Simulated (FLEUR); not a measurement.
# How all numerical settings together moves the magnetism of CeCoSi, part 3 of 5

Wanted: the cheapest choice of all numerical settings together that holds the magnetic results of CeCoSi.

FLEUR MaX-R8.1; PBE with U = 6 eV on Ce f; all-electron FLAPW, Dirac cores, scalar-relativistic bands.

So far, largest spin moment in the muffin-tin sphere (μB): step 2 (rung 1 (Kmax 2.86 1/bohr, mesh 4×4×2), start ferro ++++) 1.02; step 3 (rung 1 (Kmax 2.86 1/bohr, mesh 4×4×2), start antiferro +-+-) 1.00; step 4 (rung 2 (Kmax 3.52 1/bohr, mesh 4×4×4), start ferro ++++) 1.00.

### 5. Rung 2 (Kmax 3.52 1/bohr, mesh 4×4×4), start antiferro +-+-

The seed on Co dies away in this run, so the pattern is judged on the other seeded atoms.

The input, inp.xml:

```
<?xml version="1.0" encoding="UTF-8" standalone="no"?>
<fleurInput fleurInputVersion="0.39">
   <comment>
      CeCoSi
   </comment>
   <calculationSetup>
      <cutoffs Kmax="3.52" Gmax="10.6" GmaxXC="10.6" numbands="0"/>
      <scfLoop itmax="130" minDistance="0.0001" maxIterBroyd="15" imix="Anderson" alpha="0.05" precondParam="0.0" spinf="2.0" sdNocoIR="T"/>
      <coreElectrons ctail="T" frcor="F" kcrel="0" coretail_lmax="0"/>
      <xcFunctional name="pbe" relativisticCorrections="F"/>
      <magnetism jspins="2"/>
      <soc l_soc="F" theta="0.0" phi="0.0" spav="F"/>
      <expertModes spex="0" secvar="F"/>
      <geometryOptimization l_f="F" forcealpha="1.0" forcemix="BFGS" epsdisp="0.00001" epsforce="0.00001"/>
      <ldaU l_linMix="F" mixParam="0.05" spinf="1.0"/>
   </calculationSetup>
   <cell>
      <bzIntegration valenceElectrons="66.0" mode="hist" fermiSmearingEnergy="0.00293995">
         <kPointListSelection listName="default-1"/>
         <xi:include xmlns:xi="http://www.w3.org/2001/XInclude" href="kpts.xml"> </xi:include>
      </bzIntegration>
      <xi:include xmlns:xi="http://www.w3.org/2001/XInclude" href="sym.xml"> </xi:include>
      <bulkLattice scale="1.0">
         <bravaisMatrix>
            <row-1>    7.6048860703542154     0.0000000000000000     0.0000000000000000</row-1>
            <row-2>    0.0000000000000000     7.6048860703542154     0.0000000000000000</row-2>
            <row-3>    0.0000000000000000     0.0000000000000000    12.9322113441523481</row-3>
         </bravaisMatrix>
      </bulkLattice>
   </cell>
   <atomSpecies>
      <species name="Cerium (Ce1.000" element="Ce" atomicNumber="58">
         <mtSphere radius="2.8" gridPoints="925" logIncrement="0.014"/>
         <atomicCutoffs lmax="6" lnonsphr="6"/>
         <electronConfig flipSpins="F">
            <coreConfig>(1s1/2) (2s1/2) (2p1/2) (2p3/2) (3s1/2) (3p1/2) (3p3/2) (4s1/2) (3d3/2) (3d5/2) (4p1/2) (4p3/2) (4d3/2) (4d5/2)</coreConfig>
            <valenceConfig>(5s1/2) (5p1/2) (5p3/2) (6s1/2) (5d3/2) (5d5/2) (4f5/2) (4f7/2)</valenceConfig>
            <stateOccupation state="(5d3/2)" spinUp="0.2" spinDown="0.2"/>
            <stateOccupation state="(5d5/2)" spinUp="0.3" spinDown="0.3"/>
            <stateOccupation state="(4f5/2)" spinUp="0.4285714285714" spinDown="0.0"/>
            <stateOccupation state="(4f7/2)" spinUp="0.5714285714286" spinDown="0.0"/>
         </electronConfig>
         <energyParameters s="6" p="6" d="5" f="4"/>
         <ldaU l="3" U="6.0" J="0.0" l_amf="F"/>
         <lo type="SCLO" l="0" n="5" eDeriv="0"/>
         <lo type="SCLO" l="1" n="5" eDeriv="0"/>
      </species>
      <species name="Cerium (Ce-1.000" element="Ce" atomicNumber="58">
         <mtSphere radius="2.8" gridPoints="925" logIncrement="0.014"/>
         <atomicCutoffs lmax="6" lnonsphr="6"/>
         <electronConfig flipSpins="F">
            <coreConfig>(1s1/2) (2s1/2) (2p1/2) (2p3/2) (3s1/2) (3p1/2) (3p3/2) (4s1/2) (3d3/2) (3d5/2) (4p1/2) (4p3/2) (4d3/2) (4d5/2)</coreConfig>
            <valenceConfig>(5s1/2) (5p1/2) (5p3/2) (6s1/2) (5d3/2) (5d5/2) (4f5/2) (4f7/2)</valenceConfig>
            <stateOccupation state="(5d3/2)" spinUp="0.2" spinDown="0.2"/>
            <stateOccupation state="(5d5/2)" spinUp="0.3" spinDown="0.3"/>
            <stateOccupation state="(4f5/2)" spinUp="0.0" spinDown="0.4285714285714"/>
            <stateOccupation state="(4f7/2)" spinUp="0.0" spinDown="0.5714285714286"/>
         </electronConfig>
         <energyParameters s="6" p="6" d="5" f="4"/>
         <ldaU l="3" U="6.0" J="0.0" l_amf="F"/>
         <lo type="SCLO" l="0" n="5" eDeriv="0"/>
         <lo type="SCLO" l="1" n="5" eDeriv="0"/>
      </species>
      <species name="Cobalt (Co2.001" element="Co" atomicNumber="27">
         <mtSphere radius="2.59" gridPoints="857" logIncrement="0.014"/>
         <atomicCutoffs lmax="6" lnonsphr="6"/>
         <electronConfig flipSpins="F">
            <coreConfig>(1s1/2) (2s1/2) (2p1/2) (2p3/2)</coreConfig>
            <valenceConfig>(3s1/2) (3p1/2) (3p3/2) (4s1/2) (3d3/2) (3d5/2)</valenceConfig>
            <stateOccupation state="(3d3/2)" spinUp="1.5005" spinDown="1.2995"/>
            <stateOccupation state="(3d5/2)" spinUp="3.0" spinDown="1.2"/>
         </electronConfig>
         <energyParameters s="4" p="4" d="3" f="4"/>
         <lo type="SCLO" l="0" n="3" eDeriv="0"/>
         <lo type="SCLO" l="1" n="3" eDeriv="0"/>
      </species>
      <species name="Cobalt (Co-2.001" element="Co" atomicNumber="27">
         <mtSphere radius="2.59" gridPoints="857" logIncrement="0.014"/>
         <atomicCutoffs lmax="6" lnonsphr="6"/>
         <electronConfig flipSpins="F">
            <coreConfig>(1s1/2) (2s1/2) (2p1/2) (2p3/2)</coreConfig>
            <valenceConfig>(3s1/2) (3p1/2) (3p3/2) (4s1/2) (3d3/2) (3d5/2)</valenceConfig>
            <stateOccupation state="(3d3/2)" spinUp="1.2995" spinDown="1.5005"/>
            <stateOccupation state="(3d5/2)" spinUp="1.2" spinDown="3.0"/>
         </electronConfig>
         <energyParameters s="4" p="4" d="3" f="4"/>
         <lo type="SCLO" l="0" n="3" eDeriv="0"/>
         <lo type="SCLO" l="1" n="3" eDeriv="0"/>
      </species>
      <species name="Silicon (Si)" element="Si" atomicNumber="14">
         <mtSphere radius="1.69" gridPoints="559" logIncrement="0.02"/>
         <atomicCutoffs lmax="6" lnonsphr="6"/>
         <electronConfig flipSpins="F">
            <coreConfig>(1s1/2) (2s1/2) (2p1/2) (2p3/2)</coreConfig>
            <valenceConfig>(3s1/2) (3p1/2) (3p3/2)</valenceConfig>
            <stateOccupation state="(3p1/2)" spinUp="0.333333" spinDown="0.333333"/>
            <stateOccupation state="(3p3/2)" spinUp="0.666667" spinDown="0.666667"/>
         </electronConfig>
         <energyParameters s="3" p="3" d="3" f="4"/>
      </species>
   </atomSpecies>
   <atomGroups>
      <atomGroup species="Cerium (Ce1.000">
         <relPos label="                   1">.0000000000 1.000/2.000 .3167680400</relPos>
         <force calculate="T" relaxXYZ="TTT"/>
      </atomGroup>
      <atomGroup species="Cerium (Ce-1.000">
         <relPos label="                   2">1.000/2.000 .0000000000 -.3167680400</relPos>
         <force calculate="T" relaxXYZ="TTT"/>
      </atomGroup>
      <atomGroup species="Cobalt (Co2.001">
         <relPos label="                   3">.0000000000 .0000000000 .0000000000</relPos>
         <force calculate="T" relaxXYZ="TTT"/>
      </atomGroup>
      <atomGroup species="Cobalt (Co-2.001">
         <relPos label="                   4">1.000/2.000 1.000/2.000 .0000000000</relPos>
         <force calculate="T" relaxXYZ="TTT"/>
      </atomGroup>
      <atomGroup species="Silicon (Si)">
         <relPos label="                   5">.0000000000 1.000/2.000 -.1693653100</relPos>
         <force calculate="T" relaxXYZ="TTT"/>
      </atomGroup>
      <atomGroup species="Silicon (Si)">
         <relPos label="                   6">1.000/2.000 .0000000000 .1693653100</relPos>
         <force calculate="T" relaxXYZ="TTT"/>
      </atomGroup>
   </atomGroups>
   <output dos="F" band="F" slice="F">
      <bandDOS minEnergy="-.5*Htr" maxEnergy="0.5*Htr" sigma="0.015" storeEVData="T"/>
      <plotting iplot="0" polar="F">
         <plot TwoD="T" vec1="  1.0  0.0  0.0" vec2="  0.0  1.0  0.0" vec3="  0.0  0.0  1.0" zero="  0.0  0.0  0.0" file="plot"/>
      </plotting>
      <moessbauerParams electricFieldGradient="F" isomerShift="F" coreHyperfine="F" valenceHyperfine="F"/>
   </output>
</fleurInput>
```

The input, crystal.txt:

```
CeCoSi
&input film=F cartesian=F /
4.02433240000  0.00000000000  0.00000000000
0.00000000000  4.02433240000  0.00000000000
0.00000000000  0.00000000000  6.84343153000
1.8897261246
1.0 1.0 1.0

6
58 0.00000000000  0.50000000000  0.31676804000 : 1.000
58 0.50000000000  0.00000000000  0.68323196000 : -1.000
27 0.00000000000  0.00000000000  0.00000000000 : 2.001
27 0.50000000000  0.50000000000  0.00000000000 : -2.001
14 0.00000000000  0.50000000000  0.83063469000
14 0.50000000000  0.00000000000  0.16936531000

&kpt div1=4 div2=4 div3=4 gamma=T /
```

Command:

```sh
$ OMP_NUM_THREADS=1 inpgen -f crystal.txt > inpgen.log  # inp.xml is then edited as shown
$ OMP_NUM_THREADS=1 mpirun -n 8 fleur_MPI > fleur.log
```

What it wrote:

```text
[banner, memory and clock lines left out]
Welcome to FLEUR        (www.flapw.de)
      MaX-Release 8.1          (www.max-centre.eu)

 ========== k-point set info ==========
 Selected k-point list: default-1
 k-point list type: mesh
 0 x 0 x 0
 Number of k points: 32

 [... set-up left out ...]
 Iteration:     1   Distance:      28.76709065 me/bohr^3
 Iteration:     2   Distance:      24.05645386 me/bohr^3
 Iteration:     3   Distance:      21.75996639 me/bohr^3
 Iteration:     4   Distance:      19.70930181 me/bohr^3
 Iteration:     5   Distance:      12.22900026 me/bohr^3
[...]
<freeEnergy value="-21097.8504405736"/>
            <extrapolationTo0K value="-21097.8486327657"/>
         </totalEnergy>
         [... left out ...]
         <ldaUDensityMatrixConvergence>
            <distance spin="1" distance="0.000000"/>
            <distance spin="2" distance="0.000000"/>
         </ldaUDensityMatrixConvergence>
         <densityConvergence units="me/bohr^3">
            <chargeDensity spin="1" distance="0.0000493753"/>
            <chargeDensity spin="2" distance="0.0000537681"/>
            <overallChargeDensity distance="0.0000313864"/>
            <spinDensity distance="0.0000983501"/>
         </densityConvergence>
[... rest left out ...]
```

Elapsed: 1.9 min, on 8 MPI ranks of Arm Neoverse V2, shared host; peak memory 0.72 GiB.

Numbers from this step:

| Property | Result |
| --- | --- |
| free energy | -574101.7573 eV |
| program's band gap on this mesh (in a metal only a level spacing) | 0 eV |
| magnetization | 0 μB |
| final state | antiferromagnetic |
| largest moment | 1.004 μB |

This start lies +6.4 meV a seeded atom from the first, a change of -1.2 meV since rung 1; its largest moment is 1.00 μB.

### 6. Rung 3 (Kmax 4.4 1/bohr, mesh 8×8×4), start ferro ++++

The k list default-1 (kpts.xml, not shown) is a Γ-centred 8×8×4 mesh.

The input, inp.xml:

```
<?xml version="1.0" encoding="UTF-8" standalone="no"?>
<fleurInput fleurInputVersion="0.39">
   <comment>
      CeCoSi
   </comment>
   <calculationSetup>
      <cutoffs Kmax="4.4" Gmax="13.2" GmaxXC="13.2" numbands="0"/>
      <scfLoop itmax="130" minDistance="0.0001" maxIterBroyd="15" imix="Anderson" alpha="0.05" precondParam="0.0" spinf="2.0" sdNocoIR="T"/>
      <coreElectrons ctail="T" frcor="F" kcrel="0" coretail_lmax="0"/>
      <xcFunctional name="pbe" relativisticCorrections="F"/>
      <magnetism jspins="2"/>
      <soc l_soc="F" theta="0.0" phi="0.0" spav="F"/>
      <expertModes spex="0" secvar="F"/>
      <geometryOptimization l_f="F" forcealpha="1.0" forcemix="BFGS" epsdisp="0.00001" epsforce="0.00001"/>
      <ldaU l_linMix="F" mixParam="0.05" spinf="1.0"/>
   </calculationSetup>
   <cell>
      <bzIntegration valenceElectrons="66.0" mode="hist" fermiSmearingEnergy="0.00293995">
         <kPointListSelection listName="default-1"/>
         <xi:include xmlns:xi="http://www.w3.org/2001/XInclude" href="kpts.xml"> </xi:include>
      </bzIntegration>
      <xi:include xmlns:xi="http://www.w3.org/2001/XInclude" href="sym.xml"> </xi:include>
      <bulkLattice scale="1.0">
         <bravaisMatrix>
            <row-1>    7.6048860703542154     0.0000000000000000     0.0000000000000000</row-1>
            <row-2>    0.0000000000000000     7.6048860703542154     0.0000000000000000</row-2>
            <row-3>    0.0000000000000000     0.0000000000000000    12.9322113441523481</row-3>
         </bravaisMatrix>
      </bulkLattice>
   </cell>
   <atomSpecies>
      <species name="Cerium (Ce1.000" element="Ce" atomicNumber="58">
         <mtSphere radius="2.8" gridPoints="925" logIncrement="0.014"/>
         <atomicCutoffs lmax="8" lnonsphr="6"/>
         <electronConfig flipSpins="F">
            <coreConfig>(1s1/2) (2s1/2) (2p1/2) (2p3/2) (3s1/2) (3p1/2) (3p3/2) (4s1/2) (3d3/2) (3d5/2) (4p1/2) (4p3/2) (4d3/2) (4d5/2)</coreConfig>
            <valenceConfig>(5s1/2) (5p1/2) (5p3/2) (6s1/2) (5d3/2) (5d5/2) (4f5/2) (4f7/2)</valenceConfig>
            <stateOccupation state="(5d3/2)" spinUp="0.2" spinDown="0.2"/>
            <stateOccupation state="(5d5/2)" spinUp="0.3" spinDown="0.3"/>
            <stateOccupation state="(4f5/2)" spinUp="0.4285714285714" spinDown="0.0"/>
            <stateOccupation state="(4f7/2)" spinUp="0.5714285714286" spinDown="0.0"/>
         </electronConfig>
         <energyParameters s="6" p="6" d="5" f="4"/>
         <ldaU l="3" U="6.0" J="0.0" l_amf="F"/>
         <lo type="SCLO" l="0" n="5" eDeriv="0"/>
         <lo type="SCLO" l="1" n="5" eDeriv="0"/>
      </species>
      <species name="Cobalt (Co2.001" element="Co" atomicNumber="27">
         <mtSphere radius="2.59" gridPoints="857" logIncrement="0.014"/>
         <atomicCutoffs lmax="8" lnonsphr="6"/>
         <electronConfig flipSpins="F">
            <coreConfig>(1s1/2) (2s1/2) (2p1/2) (2p3/2)</coreConfig>
            <valenceConfig>(3s1/2) (3p1/2) (3p3/2) (4s1/2) (3d3/2) (3d5/2)</valenceConfig>
            <stateOccupation state="(3d3/2)" spinUp="1.5005" spinDown="1.2995"/>
            <stateOccupation state="(3d5/2)" spinUp="3.0" spinDown="1.2"/>
         </electronConfig>
         <energyParameters s="4" p="4" d="3" f="4"/>
         <lo type="SCLO" l="0" n="3" eDeriv="0"/>
         <lo type="SCLO" l="1" n="3" eDeriv="0"/>
      </species>
      <species name="Silicon (Si)" element="Si" atomicNumber="14">
         <mtSphere radius="1.69" gridPoints="559" logIncrement="0.02"/>
         <atomicCutoffs lmax="8" lnonsphr="6"/>
         <electronConfig flipSpins="F">
            <coreConfig>(1s1/2) (2s1/2) (2p1/2) (2p3/2)</coreConfig>
            <valenceConfig>(3s1/2) (3p1/2) (3p3/2)</valenceConfig>
            <stateOccupation state="(3p1/2)" spinUp="0.333333" spinDown="0.333333"/>
            <stateOccupation state="(3p3/2)" spinUp="0.666667" spinDown="0.666667"/>
         </electronConfig>
         <energyParameters s="3" p="3" d="3" f="4"/>
      </species>
   </atomSpecies>
   <atomGroups>
      <atomGroup species="Cerium (Ce1.000">
         <relPos label="                   1">-1.000/4.000 1.000/4.000 .3167680400</relPos>
         <relPos label="                   2">1.000/4.000 -1.000/4.000 -.3167680400</relPos>
         <force calculate="T" relaxXYZ="TTT"/>
      </atomGroup>
      <atomGroup species="Cobalt (Co2.001">
         <relPos label="                   3">-1.000/4.000 -1.000/4.000 .0000000000</relPos>
         <relPos label="                   4">1.000/4.000 1.000/4.000 .0000000000</relPos>
         <force calculate="T" relaxXYZ="TTT"/>
      </atomGroup>
      <atomGroup species="Silicon (Si)">
         <relPos label="                   5">-1.000/4.000 1.000/4.000 -.1693653100</relPos>
         <relPos label="                   6">1.000/4.000 -1.000/4.000 .1693653100</relPos>
         <force calculate="T" relaxXYZ="TTT"/>
      </atomGroup>
   </atomGroups>
   <output dos="F" band="F" slice="F">
      <bandDOS minEnergy="-.5*Htr" maxEnergy="0.5*Htr" sigma="0.015" storeEVData="T"/>
      <plotting iplot="0" polar="F">
         <plot TwoD="T" vec1="  1.0  0.0  0.0" vec2="  0.0  1.0  0.0" vec3="  0.0  0.0  1.0" zero="  0.0  0.0  0.0" file="plot"/>
      </plotting>
      <moessbauerParams electricFieldGradient="F" isomerShift="F" coreHyperfine="F" valenceHyperfine="F"/>
   </output>
</fleurInput>
```

The input, crystal.txt:

```
CeCoSi
&input film=F cartesian=F /
4.02433240000  0.00000000000  0.00000000000
0.00000000000  4.02433240000  0.00000000000
0.00000000000  0.00000000000  6.84343153000
1.8897261246
1.0 1.0 1.0

6
58 0.00000000000  0.50000000000  0.31676804000 : 1.000
58 0.50000000000  0.00000000000  0.68323196000 : 1.000
27 0.00000000000  0.00000000000  0.00000000000 : 2.001
27 0.50000000000  0.50000000000  0.00000000000 : 2.001
14 0.00000000000  0.50000000000  0.83063469000
14 0.50000000000  0.00000000000  0.16936531000

&kpt div1=8 div2=8 div3=4 gamma=T /
```

What it wrote:

```text
[banner, memory and clock lines left out]
Welcome to FLEUR        (www.flapw.de)
      MaX-Release 8.1          (www.max-centre.eu)

 ========== k-point set info ==========
 Selected k-point list: default-1
 k-point list type: mesh
 0 x 0 x 0
 Number of k points: 48

 [... set-up left out ...]
 Iteration:     1   Distance:      28.57294249 me/bohr^3
 Iteration:     2   Distance:      23.44979317 me/bohr^3
 Iteration:     3   Distance:      21.89115504 me/bohr^3
 Iteration:     4   Distance:      17.70120611 me/bohr^3
 Iteration:     5   Distance:      16.82161516 me/bohr^3
[...]
[... left out ...]
            <freeEnergy value="-21097.8549302239"/>
            <extrapolationTo0K value="-21097.8537281400"/>
         </totalEnergy>
         [... left out ...]
         <ldaUDensityMatrixConvergence>
            <distance spin="1" distance="0.000000"/>
            <distance spin="2" distance="0.000000"/>
         </ldaUDensityMatrixConvergence>
         <densityConvergence units="me/bohr^3">
            <chargeDensity spin="1" distance="0.0000557420"/>
            <chargeDensity spin="2" distance="0.0000259341"/>
            <overallChargeDensity distance="0.0000631158"/>
            <spinDensity distance="0.0000597988"/>
         </densityConvergence>
      </iteration>
```

The job ended after 3.6 min (8 MPI ranks; peak memory 0.89 GiB; 29 min of CPU time).

Numbers from this step:

```
free energy                                                       : -574101.8795 eV
program's band gap on this mesh (in a metal only a level spacing) : 0.001688 eV
magnetization                                                     : 2.744 μB
final state                                                       : ferromagnetic
largest moment                                                    : 0.9984 μB
```

The largest moment is that of rung 2, at 6.1 times its CPU time.

(Continued in part 4 of 5.)

[Logs and program files are shortened in this print: banners, set-up blocks, solver, clock and traceback lines can be left out without a mark of their own.]

[Logs are printed without paths, hosts, clocks, repeated set-up lines and the standing remarks that a program may print on its own settings, such as how far it seeks lower states.]

[Hosts, paths, dates, database ids (printed as entryN), source tags and the programs' standing remarks are cut or masked in the printed files.]

[Where a cell is said to come from a database of computed structures, the database is the Materials Project.]
